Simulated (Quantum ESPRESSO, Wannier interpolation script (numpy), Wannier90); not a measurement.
# Si2Ni: Hall response under strain, part 2 of 2

Aim: follow the Hall conductivities of Si2Ni as the cell is strained.

Quantum ESPRESSO and Wannier90; PBE, plane waves, spinors with spin–orbit coupling; Wannier interpolation.

So far. Step 2 (The state with spin–orbit coupling, Quantum ESPRESSO): The run, held to time reversal, converged; its Fermi energy lies at 13.35 eV on this program's zero. Step 7 (Self-consistent run, Quantum ESPRESSO): The run, held to time reversal, converged; its Fermi energy lies at 13.40 eV on this program's zero.

## 8. Wannier90

Level of this step: PBE plane-wave DFT on spinors with spin-orbit coupling, PseudoDojo norm-conserving fully relativistic potentials; Wannier functions (Wannier90).

Wannier90 is run for this member, with no localisation steps.

Input file w.win:

```
num_wann = 34
num_bands = 70
exclude_bands = 1-8
dis_win_max = 44.95
dis_froz_max = 16.4
dis_num_iter = 100
dis_conv_tol = 1e-7
dis_mix_ratio = 0.8
num_iter = 0
conv_tol = 1e-6
conv_window = 4
num_print_cycles = 50
guiding_centres = true
spinors = true
spn_formatted = true
write_u_matrices = true
begin projections
f=0.250000,0.250000,0.250000:s;p
f=0.750000,0.750000,0.750000:s;p
f=0.000000,0.000000,0.000000:s;p;d
end projections
begin unit_cell_cart
ang
 0.00000000 2.74448068 2.62191000
 2.74448068 0.00000000 2.62191000
 2.74448068 2.74448068 0.00000000
end unit_cell_cart
begin atoms_frac
Si 0.25000000 0.25000000 0.25000000
Si 0.75000000 0.75000000 0.75000000
Ni 0.00000000 0.00000000 0.00000000
end atoms_frac
mp_grid = 5 5 5
begin kpoints
 0.0000000000 0.0000000000 0.0000000000
 0.0000000000 0.0000000000 0.2000000000
 0.0000000000 0.0000000000 0.4000000000
 ... (the rest of the uniform mesh)
end kpoints
```

The run is started by

```bash
$ OMP_NUM_THREADS=1 mpirun -n 8 wannier90.x w > wannier90.out
```

The program printed:

```text
[excerpt: banners, tables of k-points and intermediate centres left out]
                                    SYSTEM
                                    ------
                              Lattice Vectors (Ang)
                    a_1     0.000000   2.744481   2.621910
                    a_2     2.744481   0.000000   2.621910
                    a_3     2.744481   2.744481   0.000000
                   Unit Cell Volume:      39.49737  (Ang^3)
                        Reciprocal-Space Vectors (Ang^-1)
                    b_1    -1.144695   1.144695   1.198208
[...]
 All done: wannier90 exiting
```

Wannier90's subspace iteration was stopped at its cap, which is common practice; the check of the interpolation is the first test of the model.

Numbers from this step:

```
gauge-invariant spread : 30.01 Å²
diagonal spread        : 0.03450 Å²
off-diagonal spread    : 25.79 Å²
total spread           : 55.83 Å²
```

Interpolated by postw90 (geninterp) along a path through the zone, the model misses the run's bands near the Fermi energy by 63 meV r.m.s. (219 meV at most).

## 9. Sums over the zone

The same sums are made on Wannier90's model.

Input file berry.in:

```
seed = w
model = wannier90
reduce_mesh = true
fermi_energy = 13.39735
temperature = 300
threads = 8
electrons = 18
meshes = 25 25 25  55 55 55  80 80 80
outer_window = -0.68 44.95
frozen_window = -0.68 16.4
l_leaves_out = 6  # p shells of the metals
broadening = 0.05
```

The run is started by

```bash
$ python berry.py berry.in
```

The program printed:

```text
Wannier interpolation of Berry-phase quantities

 bands 70, functions 34, k-points 125 (5 5 5), neighbours 12
 states in the outer window: 64 to 68; frozen: 20 to 26
 subspace: Omega_I = 30.0055 A^2 [...]; least singular value of the projections 2.52e-01; [...]; share on the trial orbitals 0.8929
 total spread 55.8342 A^2
   n      centre (A)                     spread (A^2)
   1    1.3722    1.3722    1.3110     1.6253
   2    1.3722    1.3722    1.3110     1.6253
   3    1.3722    1.3722    1.3110     1.8833
   4    1.3722    1.3722    1.3110     1.8833
   5    1.3722    1.3722    1.3110     1.8982
   6    1.3722    1.3722    1.3110     1.8982
[...]
sums are averaged over 32 operations of the point group (16 with time reversal)
 Fermi level of the model for 18 electrons at 300 K: 13.3656 eV (-32 meV from the typed one)
 model ready after 6 s

 anomalous Hall conductivity at the Fermi level (S/cm)
   mesh            T = 0: yz          zx          xy    |  T: yz          zx          xy       seconds   points summed
   25   25   25          0.0         0.0         0.0  |         0.0         0.0         0.0       4.8     15625
   55   55   55          0.0         0.0         0.0  |         0.0         0.0         0.0       4.8     15750
   80   80   80          0.0         0.0         0.0  |         0.0         0.0         0.0      12.9     43625
 mesh 25 25 25: spin Hall z:xy x:yz y:zx      26.7      20.9      22.5; orbital       7.0    -114.3     -20.1; Nernst   0.000   0.000   0.000
 mesh 55 55 55: spin Hall z:xy x:yz y:zx      30.4      36.7      37.2; orbital     -18.8    -154.7     -61.0; Nernst   0.000   0.000   0.000
 mesh 80 80 80: spin Hall z:xy x:yz y:zx      24.4      27.8      29.6; orbital      -0.3    -119.8     -34.8; Nernst   0.000   0.000   0.000
 largest part removed by the averaging on the shifted mesh 25 25 25 (noise of model and mesh): ahc 0, shc 10, ohc 80

 at the Fermi level, T = 300 K: states below 18.000, density of states 0.869 /eV a cell
[...]
plasma energies xx yy zz (eV):    5.513    5.513    5.186
[...]
spin Hall conductivity ((hbar/e) S/cm); rows current, columns field
   x         0.0        0.0        0.0
             0.0        0.0       27.8
             0.0      -29.6        0.0
   y         0.0        0.0      -27.8
             0.0        0.0        0.0
            29.6        0.0        0.0
   z         0.0       24.4        0.0
           -24.4        0.0        0.0
             0.0        0.0        0.0
 orbital (atom-centred) Hall conductivity ((hbar/e) S/cm); rows current, columns field
   x         0.0        0.0        0.0
             0.0        0.0     -119.8
             0.0       34.8        0.0
   y         0.0        0.0      119.8
             0.0        0.0        0.0
           -34.8        0.0        0.0
   z         0.0       -0.3        0.0
             0.3        0.0        0.0
             0.0        0.0        0.0
[...]
done after 28 s
```

Wall time 29 s (8 threads); peak memory 0.6 GiB.

The model misses the run's bands near the Fermi energy by more than 50 meV r.m.s. or 400 meV, so its sums are not taken as properties.

This step gave:

```yaml
least_singular_value_of_the_projections: 0.2516
miss_along_the_path_near_the_fermi_energy_r_m_s: 0.0627 eV
miss_along_the_path_near_the_fermi_energy_largest: 0.2188 eV
```

## 10. Results

```yaml
comparison: none obtained
```

What this shows: Fewer than two runs gave values that stand (unstrained: the model missed its limits, axial strain -0.030: the model missed its limits, axial strain -0.010: the model missed its limits, axial strain +0.020: the model missed its limits and axial strain +0.040: the model missed its limits), so the series gives no comparison.

[Logs and program files are shortened in this print: banners, set-up blocks, solver, clock and traceback lines can be left out without a mark of their own.]

[Logs are printed without paths, hosts, clocks, repeated set-up lines and the standing remarks that a program may print on its own settings, such as how far it seeks lower states.]

[Hosts, paths, dates, database ids (printed as entryN), source tags and the programs' standing remarks are cut or masked in the printed files.]

[Where a cell is said to come from a database of computed structures, the database is the Materials Project.]

[Lattice constants of own cells that a recipe calls measured were typed without a cited source.]

[This study's Quantum ESPRESSO runs used version 7.5.]
